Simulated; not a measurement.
# Angle-resolved view of the (100) face of fcc Al (6-atom slab), part 2 of 2

Wanted: the bands by layer, the work function or ionisation potential, and valence spectra of the (100) face of fcc Al (6-atom slab).

What experiments report for this system:
- Work function, clean Al(100): 4.41 eV (quoted literature experimental value). Quoted in “Microstructure, Corrosion and Mechanical Properties of TiC Particles/Al-5Mg Composite Fillers for Tungsten Arc Welding of 5083 Aluminum Alloy”, 2019, pmc:6766326.
- Band energy, surface-state band bottom at Gamma-bar, energy below Fermi level: 2.76 eV (angle-resolved UPS (He I); sputtered and annealed clean single-crystal surface; Band bottom from a parabolic fit to the photoemission dispersion; Table II credits the experimental values to ref. 10). Quoted in “Theoretical analysis of the electronic structure of the stable and metastable c(2x2) phases of Na on Al(001): Comparison with angle-resolved ultra-violet photoemission spectra”, 1998, arxiv:cond-mat/9808012.

DFT, PBEsol, plane-wave PAW, scalar-relativistic; PAW set soft_1.

So far, work function, upper face (eV): step 2 (relaxing the atoms) 4.31.

### 3. Layer-resolved bands, DOS and potential (continued)

Peaks of A(k,E) at the labelled points: for each region the eleven nearest the zero at most, each over 6 % of that point's highest, and the highest may be left out; weight and spread sum the levels within three half widths or 0.3 eV, so near peaks share levels. Peaks of the spectral function, the first 40 of 47 rows:

| point | weight on | E (eV) | A (1/eV) | weight near the peak | rms spread of levels (eV) |
| --- | --- | --- | --- | --- | --- |
| M | total | -2.62 | 3.71 | 4 | 0.295 |
| M | total | -2.04 | 4.003 | 4 | 0.295 |
| M | total | -1.12 | 5.52 | 6 | 0.254 |
| M | total | -0.74 | 4.611 | 6 | 0.254 |
| M | total | 0.34 | 6.495 | 4 | 0.034 |
| M | top | -2.62 | 0.875 | 1.266 | 0.278 |
| M | top | -2.04 | 1.551 | 1.266 | 0.278 |
| M | top | -1.08 | 1.732 | 1.892 | 0.248 |
| M | top | -0.74 | 1.695 | 1.892 | 0.248 |
| M | top | 0.34 | 2.197 | 1.352 | 0.034 |
| M | middle | -2.64 | 1.958 | 1.467 | 0.242 |
| M | middle | -2.04 | 0.9 | 1.467 | 0.242 |
| M | middle | -1.3 | 2.408 | 2.214 | 0.233 |
| M | middle | 0.34 | 2.099 | 1.294 | 0.034 |
| Γ | total | -7.64 | 1.619 | 1 | 0 |
| Γ | total | -5.86 | 1.631 | 1 | 0 |
| Γ | total | -3.74 | 1.642 | 1 | 0 |
| Γ | total | -2.2 | 1.638 | 1 | 0 |
| Γ | total | 0.54 | 1.624 | 1 | 0 |
| Γ | top | -7.64 | 0.528 | 0.325 | 0 |
| Γ | top | -5.86 | 0.598 | 0.367 | 0 |
| Γ | top | -3.74 | 0.625 | 0.381 | 0 |
| Γ | top | -2.2 | 0.623 | 0.381 | 0 |
| Γ | top | 0.54 | 0.598 | 0.368 | 0 |
| Γ | middle | -7.64 | 0.562 | 0.349 | 0 |
| Γ | middle | -5.86 | 0.433 | 0.265 | 0 |
| Γ | middle | -3.74 | 0.392 | 0.238 | 0 |
| Γ | middle | -2.2 | 0.389 | 0.238 | 0 |
| Γ | middle | 0.54 | 0.422 | 0.262 | 0 |
| X | total | -6.36 | 3.552 | 2 | 0 |
| X | total | -5.74 | 3.631 | 2 | 0 |
| X | total | -4.72 | 3.428 | 2 | 0 |
| X | total | -3.28 | 3.329 | 2 | 0 |
| X | total | -1.56 | 3.289 | 2 | 0 |
| X | total | 0.54 | 3.283 | 2 | 0 |
| X | top | -6.36 | 0.827 | 0.426 | 0 |
| X | top | -5.74 | 1.441 | 0.833 | 0 |
| X | top | -4.72 | 1.154 | 0.671 | 0 |
| X | top | -3.28 | 1.091 | 0.654 | 0 |
| X | top | -1.56 | 1.191 | 0.725 | 0 |

The DOS has structure finer than the step of the table below, so its rows give means over 0.5 eV, whole bins alone (the curve runs from -12.6 to 1.57 eV). Peaks (eV: height): total -3.62: 2.72, -1.93: 2.87, -1.23: 3.29, -0.62: 3.11, -0.03: 3.12, 0.57: 3.55, 1.48: 3.63; Al 3p -3.62: 1.82, -1.93: 1.95, -1.23: 2.29, -0.62: 2.10, -0.03: 2.23, 0.68: 2.37, 1.48: 2.29; Al 3s -4.33: 0.901, -3.33: 0.918, -1.93: 0.860, -1.23: 0.916, -0.62: 0.897, 0.57: 1.01, 1.38: 1.08.

DOS against E, zero at the Fermi level; means over each step; values in states/eV/cell:

| E (eV) | total | Al 3p | Al 3s |
| --- | --- | --- | --- |
| -11.5 | 0 | 0 | 1.3e-6 |
| -11.0 | 0.0536 | 0.0102 | 0.0434 |
| -10.5 | 0.345 | 0.114 | 0.231 |
| -10.0 | 0.633 | 0.299 | 0.333 |
| -9.5 | 0.692 | 0.385 | 0.307 |
| -9.0 | 0.900 | 0.532 | 0.366 |
| -8.5 | 1.19 | 0.742 | 0.443 |
| -8.0 | 0.977 | 0.629 | 0.345 |
| -7.5 | 1.38 | 0.893 | 0.486 |
| -7.0 | 1.44 | 0.942 | 0.495 |
| -6.5 | 1.37 | 0.903 | 0.458 |
| -6.0 | 1.56 | 1.02 | 0.528 |
| -5.5 | 1.92 | 1.25 | 0.658 |
| -5.0 | 1.64 | 1.09 | 0.539 |
| -4.5 | 2.08 | 1.35 | 0.720 |
| -4.0 | 1.51 | 1.00 | 0.495 |
| -3.5 | 2.36 | 1.53 | 0.797 |
| -3.0 | 2.38 | 1.54 | 0.800 |
| -2.5 | 2.16 | 1.49 | 0.627 |
| -2.0 | 2.47 | 1.74 | 0.681 |
| -1.5 | 2.80 | 1.96 | 0.779 |
| -1.0 | 2.17 | 1.58 | 0.531 |
| -0.5 | 2.55 | 1.70 | 0.741 |
| 0.0 | 2.79 | 1.96 | 0.718 |
| 0.5 | 2.86 | 1.95 | 0.759 |
| 1.0 | 2.48 | 1.59 | 0.705 |

This run's widths, added to any smearing of the DOS itself: Gaussian 0.2 eV, Lorentzian 0.05 eV plus 0.08 an eV of depth. Intensity against binding energy, zero at the Fermi level; values in % of the maximum within 13 eV:

| binding energy (eV) | 21.2 eV | 150 eV | 600 eV | 1486.7 eV | 5414.7 eV |
| --- | --- | --- | --- | --- | --- |
| -1.0 | 1.98 | 1.88 | 2.02 | 2.09 | 2.13 |
| -0.5 | 3.40 | 3.28 | 3.45 | 3.54 | 3.60 |
| 0.0 | 52.4 | 52.0 | 52.9 | 53.4 | 53.8 |
| 0.5 | 92.7 | 91.8 | 93.0 | 94.5 | 96.0 |
| 1.0 | 70.8 | 72.7 | 70.4 | 69.0 | 68.0 |
| 1.5 | 96.7 | 96.1 | 96.7 | 97.1 | 97.3 |
| 2.0 | 88.0 | 86.3 | 87.9 | 88.1 | 87.7 |
| 2.5 | 79.8 | 75.8 | 80.3 | 81.7 | 82.2 |
| 3.0 | 86.6 | 79.5 | 88.4 | 93.0 | 96.0 |
| 3.5 | 81.3 | 73.7 | 83.4 | 88.3 | 91.5 |
| 4.0 | 63.5 | 57.2 | 65.2 | 69.0 | 71.3 |
| 4.5 | 70.9 | 62.8 | 73.2 | 78.1 | 81.1 |
| 5.0 | 62.3 | 54.4 | 64.5 | 68.8 | 71.4 |
| 5.5 | 64.6 | 56.5 | 66.7 | 71.1 | 73.7 |
| 6.0 | 55.3 | 47.9 | 57.5 | 61.9 | 64.5 |
| 6.5 | 50.1 | 43.3 | 52.3 | 56.4 | 59.0 |
| 7.0 | 48.4 | 41.4 | 50.6 | 54.8 | 57.5 |
| 7.5 | 44.5 | 37.5 | 46.8 | 51.2 | 54.0 |
| 8.0 | 37.8 | 31.5 | 39.9 | 44.2 | 47.0 |
| 8.5 | 35.7 | 29.1 | 38.0 | 42.7 | 45.9 |
| 9.0 | 31.0 | 24.6 | 33.3 | 38.1 | 41.5 |
| 9.5 | 25.5 | 19.5 | 27.8 | 32.7 | 36.3 |
| 10.0 | 20.6 | 15.1 | 22.8 | 27.7 | 31.4 |
| 10.5 | 13.6 | 9.58 | 15.4 | 19.3 | 22.4 |
| 11.0 | 7.31 | 5.15 | 8.25 | 10.4 | 12.0 |
| 11.5 | - | 2.81 | 4.25 | 5.18 | 5.91 |
| 12.0 | - | 1.84 | 2.66 | 3.18 | 3.58 |
| 12.5 | - | 1.35 | 1.90 | 2.23 | 2.49 |

Maxima picked by a test of local sharpness, so broad peaks and shoulders can be missing; peaks within 0.45 eV of a curve's cut are left out. Valence peaks, by row:

| photon energy (eV) | binding energy (eV) | height (% of the maximum within 13 eV) | main shell | its share (%) |
| --- | --- | --- | --- | --- |
| 21.2 | 5.45 | 65.13 | Al 3s | 68.48 |
| 21.2 | 4.4 | 72.51 | Al 3s | 67.46 |
| 21.2 | 2.95 | 86.73 | Al 3s | 65.51 |
| 21.2 | 1.85 | 92.04 | Al 3s | 60.69 |
| 21.2 | 1.35 | 100 | Al 3s | 57.26 |
| 21.2 | 0.6 | 96.24 | Al 3s | 58.46 |
| 21.2 | 0.2 | 87.68 | Al 3s | 57.41 |
| 150 | 5.45 | 57 | Al 3s | 53.1 |
| 150 | 4.4 | 64.18 | Al 3s | 51.03 |
| 150 | 2.9 | 79.78 | Al 3p | 52.2 |
| 150 | 1.85 | 89.52 | Al 3p | 57.37 |
| 150 | 1.35 | 100 | Al 3p | 61.84 |
| 150 | 0.6 | 96.34 | Al 3p | 60.86 |
| 150 | 0.2 | 86.76 | Al 3p | 62.56 |
| 600 | 5.45 | 67.19 | Al 3s | 72.14 |
| 600 | 4.4 | 74.82 | Al 3s | 71.52 |
| 600 | 2.95 | 88.51 | Al 3s | 70.02 |
| 600 | 1.85 | 92.35 | Al 3s | 65.63 |
| 600 | 1.3 | 100 | Al 3s | 62.74 |
| 600 | 0.6 | 96.18 | Al 3s | 64.16 |
| 600 | 0.2 | 88.6 | Al 3s | 63.41 |
| 1487 | 5.45 | 71.61 | Al 3s | 85.41 |
| 1487 | 4.4 | 79.84 | Al 3s | 85.27 |
| 1487 | 3.2 | 93.41 | Al 3s | 85.24 |
| 1487 | 1.85 | 93.33 | Al 3s | 81.86 |
| 1487 | 1.3 | 100 | Al 3s | 80.35 |
| 1487 | 0.55 | 97.37 | Al 3s | 81.93 |
| 1487 | 0.2 | 90.41 | Al 3s | 81.12 |
| 5415 | 5.45 | 74.16 | Al 3s | 95.47 |
| 5415 | 4.4 | 82.97 | Al 3s | 95.47 |
| 5415 | 3.25 | 97.05 | Al 3s | 95.53 |
| 5415 | 1.3 | 100 | Al 3s | 93.9 |
| 5415 | 0.55 | 98.65 | Al 3s | 94.5 |
| 5415 | 0.2 | 92.05 | Al 3s | 94.24 |

The planar mean, electrostatic potential oscillates, so the rows of the table below give means over windows of 1.04 Å about each position, cut where the curve ends. Its maxima inside the range that stand out by 2 % of the span (Å: eV): 7.0: -4.29, 8.0: -2.03, 8.9: -4.49, 10.0: -1.78, 11.0: -4.44, 12.1: -1.90, 13.1: -4.44, 14.1: -1.78, 15.2: -4.49, 16.1: -2.03, 17.1: -4.29. Its minima: 6.6: -4.76, 7.3: -5.01, 8.6: -5.13, 9.4: -5.14, 10.7: -5.07, 11.5: -5.09, 12.7: -5.09, 13.4: -5.07, 14.7: -5.14, 15.5: -5.13, 16.8: -5.01, 17.6: -4.76.

From the Fermi level. Table of planar mean, electrostatic potential by z; means over each step:

| z (Å) | planar mean, electrostatic potential (eV) |
| --- | --- |
| 0.52 | 4.31 |
| 1.56 | 4.31 |
| 2.60 | 4.31 |
| 3.64 | 4.30 |
| 4.68 | 4.11 |
| 5.72 | 1.65 |
| 6.76 | -4.36 |
| 7.80 | -3.44 |
| 8.84 | -4.76 |
| 9.88 | -3.27 |
| 10.92 | -4.74 |
| 11.96 | -3.38 |
| 13.00 | -4.79 |
| 14.04 | -3.20 |
| 15.08 | -4.83 |
| 16.12 | -3.36 |
| 17.16 | -4.63 |
| 18.20 | 0.265 |
| 19.24 | 3.97 |
| 20.28 | 4.29 |
| 21.32 | 4.31 |
| 22.36 | 4.31 |
| 23.40 | 4.31 |

Shapes are the site's partial DOS without matrix elements, which overweights lines from ligand s bands. Intensity against emission energy less the core level's binding energy, zero at the Fermi level; read off at these points; values in % of the unpolarised maximum:

| emission energy less the core level's binding energy (eV) | Al K-beta | Al K-beta, E along x | Al K-beta, E along y | Al K-beta, E along z | Al L2,3 |
| --- | --- | --- | --- | --- | --- |
| -12.50 | 2.50 | 2.56 | 2.56 | 2.39 | 2.67 |
| -12.00 | 3.29 | 3.35 | 3.35 | 3.16 | 4.02 |
| -11.50 | 4.66 | 4.74 | 4.74 | 4.50 | 7.17 |
| -11.00 | 7.18 | 7.29 | 7.29 | 6.94 | 14.3 |
| -10.50 | 11.4 | 11.6 | 11.6 | 11.0 | 24.7 |
| -10.00 | 16.9 | 17.3 | 17.3 | 16.2 | 34.0 |
| -9.50 | 23.1 | 23.6 | 23.6 | 22.0 | 40.2 |
| -9.00 | 29.3 | 29.9 | 29.9 | 28.0 | 45.3 |
| -8.50 | 34.9 | 35.9 | 35.9 | 32.9 | 49.1 |
| -8.00 | 40.1 | 41.3 | 41.3 | 37.5 | 52.2 |
| -7.50 | 45.4 | 46.5 | 46.5 | 43.1 | 57.4 |
| -7.00 | 50.0 | 51.3 | 51.3 | 47.3 | 61.6 |
| -6.50 | 53.9 | 55.9 | 55.9 | 49.8 | 64.4 |
| -6.00 | 58.2 | 60.2 | 60.2 | 54.2 | 69.8 |
| -5.50 | 62.7 | 64.4 | 64.4 | 59.4 | 76.0 |
| -5.00 | 66.2 | 68.7 | 68.7 | 61.1 | 78.7 |
| -4.50 | 69.4 | 73.3 | 73.3 | 61.5 | 82.9 |
| -4.00 | 72.4 | 76.8 | 76.8 | 63.6 | 83.6 |
| -3.50 | 78.6 | 83.4 | 83.4 | 69.1 | 94.1 |
| -3.00 | 84.7 | 89.9 | 89.9 | 74.0 | 99.4 |
| -2.50 | 89.1 | 92.6 | 92.6 | 81.9 | 90.7 |
| -2.00 | 95.5 | 94.8 | 94.8 | 96.7 | 92.2 |
| -1.62 | 99.6 | 96.1 | 96.1 | 106 | 98.0 |
| -1.50 | 99.9 | 95.8 | 95.8 | 108 | 97.8 |
| -1.32 | 99.4 | 94.3 | 94.3 | 109 | 95.1 |
| -1.00 | 95.4 | 88.9 | 88.9 | 108 | 88.1 |
| -0.50 | 84.1 | 77.3 | 77.3 | 95.5 | 87.7 |
| 0.00 | 54.8 | 50.8 | 50.8 | 58.9 | 53.3 |
| 0.50 | 21.7 | 20.2 | 20.2 | 22.6 | 10.2 |
| 1.00 | 8.75 | 8.31 | 8.31 | 9.12 | 1.92 |

Sums over each group's atoms; left-over states aren't shared out by site. Site centres, by row:

| group | element | shell | occupied states | centre of occupied part (eV) | centre up to the window's top (eV) |
| --- | --- | --- | --- | --- | --- |
| layer 1 | Al | 3s | 1.095 | -4.205 | -3.477 |
| layer 1 | Al | 3p | 1.865 | -3.316 | -2.184 |
| layer 2 | Al | 3s | 0.9127 | -4.908 | -3.665 |
| layer 2 | Al | 3p | 2.042 | -4.31 | -3.444 |
| layer 3 | Al | 3s | 0.9392 | -4.693 | -3.655 |
| layer 3 | Al | 3p | 2.019 | -4.266 | -3.31 |
| middle | Al | 3s | 0.9392 | -4.693 | -3.655 |
| middle | Al | 3p | 2.019 | -4.266 | -3.31 |
| other layers | Al | 3s | 2.008 | -4.524 | -3.567 |
| other layers | Al | 3p | 3.906 | -3.835 | -2.801 |

The spectra weight each projected shell by its atomic cross section (Dirac–Hartree–Slater) and angular factor, for unpolarised light with the analyser at 90° from the beam. Broadening, on top of any smearing of the DOS itself: a Gaussian of 0.2 eV and a Lorentzian of 0.05 eV plus 0.08 times the binding energy (full widths), Fermi edge at 20 K. Each atom is damped by exp[−depth/(λ cos θ)], θ = 75° from the normal, λ from the universal curve. Curves are cut 10 eV under the photon energy, above any shell that the free atom's threshold puts out of reach, or at the lower edge of the window: 11.2 eV at 21.2 eV, 12.7 eV at 150 eV, 12.7 eV at 600 eV, 12.7 eV at 1486.7 eV and 12.7 eV at 5414.7 eV. Dipole terms alone, which is rough above 3 keV; no background, satellites or final-state effects.

How the area divides among the shells (%):

| shell | 21.2 eV | 150 eV | 600 eV | 1486.7 eV | 5414.7 eV |
| --- | --- | --- | --- | --- | --- |
| Al 3s | 64.9 | 47.1 | 69.5 | 84.3 | 95.2 |
| Al 3p | 35.1 | 52.9 | 30.5 | 15.7 | 4.8 |

Cross sections used, in Mb an electron:

| shell | 21.2 eV | 150 eV | 600 eV | 1486.7 eV | 5414.7 eV |
| --- | --- | --- | --- | --- | --- |
| Al 3s | 0.15 | 0.028 | 0.0025 | 3.5e-4 | 1.3e-5 |
| Al 3p | 0.070 | 0.018 | 6.3e-4 | 4.0e-5 | 4.4e-7 |

Regions along c: top from 14.1 to 21.2 Å, middle from 10.0 to 14.1 Å.

States with weight above 0.08 nearest the zero at M of the zone, within the window kept, -7.9 to 1.5 eV (levels that the program groups as degenerate share a row):

| E (eV) | weight, total | weight, top | weight, middle |
| --- | --- | --- | --- |
| -2.63 | 2.00 | 0.42 | 1.15 |
| -2.04 | 2.00 | 0.84 | 0.32 |
| -1.34 | 2.00 | 0.44 | 1.13 |
| -1.08 | 2.00 | 0.67 | 0.67 |
| -0.72 | 2.00 | 0.79 | 0.42 |
| 0.30 | 2.00 | 0.64 | 0.71 |
| 0.37 | 2.00 | 0.71 | 0.58 |

States with weight above 0.08 nearest the zero at Γ of the zone, within the window kept, -7.9 to 1.5 eV (levels that the program groups as degenerate share a row):

| E (eV) | weight, total | weight, top | weight, middle |
| --- | --- | --- | --- |
| -7.63 | 1.00 | 0.33 | 0.35 |
| -5.87 | 1.00 | 0.37 | 0.27 |
| -3.74 | 1.00 | 0.38 | 0.24 |
| -2.20 | 1.00 | 0.38 | 0.24 |
| 0.55 | 1.00 | 0.37 | 0.26 |

States with weight above 0.08 nearest the zero at X of the zone, within the window kept, -7.9 to 1.5 eV (levels that the program groups as degenerate share a row):

| E (eV) | weight, total | weight, top | weight, middle |
| --- | --- | --- | --- |
| -6.36 | 2.00 | 0.43 | 1.15 |
| -5.74 | 2.00 | 0.83 | 0.33 |
| -4.72 | 2.00 | 0.67 | 0.66 |
| -3.29 | 2.00 | 0.65 | 0.69 |
| -1.56 | 2.00 | 0.72 | 0.55 |
| 0.54 | 2.00 | 0.76 | 0.47 |

The largest force component on a free atom is 0.123 eV/Å, so the geometry isn't quite at rest for these settings. At the Fermi level the DOS is 3.12 states/eV a cell, and on the broadened curves Al 3p holds 71 % of the total there.

### 4. Results

| Quantity | Value |
| --- | --- |
| work function | 4.31 eV |

**Reading.** The Fermi level of the (100) face of fcc Al (6-atom slab) lies 4.31 eV below the vacuum. No level with weight over 0.3 between −3.0 and 1.5 eV at the labelled points has over 36 % of its weight in the top region and under 6 % in the middle, the test used here for a surface state; levels near these limits can still be surface states of a thicker slab. At 21.2 eV the valence spectrum has its highest listed peaks within 10.8 eV at 0.2 eV (Al 3s), 0.6 eV (Al 3s), 1.4 eV (Al 3s), 1.9 eV (Al 3s) and 3.0 eV (Al 3s). At 1486.7 eV the valence spectrum has its highest listed peaks within 12.2 eV at 0.2 eV (Al 3s), 0.6 eV (Al 3s), 1.3 eV (Al 3s), 1.9 eV (Al 3s) and 3.2 eV (Al 3s). The shell named is the one with most of the intensity, cross sections included, not always the one with most states there. In the main run, from 1486.7 eV towards hard X-rays the Al 3s share grows by 11 points, as its cross section falls more slowly with photon energy than those of the shells it gains on. Against experiment, the work function is 4.31 eV here and 4.41 eV measured (quoted in “Microstructure, Corrosion and Mechanical Properties of TiC Particles/Al-5Mg Composite Fillers for Tungsten Arc Welding of 5083 Aluminum Alloy”, 2019, pmc:6766326), 0.10 eV lower in the calculation. Small or evenly spaced maxima in the DOS and spectra can be ripples of the k-mesh or the slab's few quantum-well levels. The slab's own atoms span 10.2 Å, so bulk bands appear as a few quantum-well levels, and states of the two faces can mix.

Wall times of the underlying runs (PBEsol, Al, 6 atoms, cutoff 420 eV), all on 4 threads of Arm Neoverse V1, shared host:

| run | k-mesh | wall time |
| --- | --- | --- |
| relaxation of atoms | 10×10×1 | 3.4 s |
| SCF, states at listed k-points and DOS | 14×14×1 | 4.8 s |

[Hosts, paths, dates, database ids (printed as entryN), source tags and the programs' standing remarks are cut or masked in the printed files.]

[Maps of the electrostatic potential energy from the program leave out the sawtooth potential of an applied field or a dipole correction, so their vacuum need not be flat; work functions include it.]
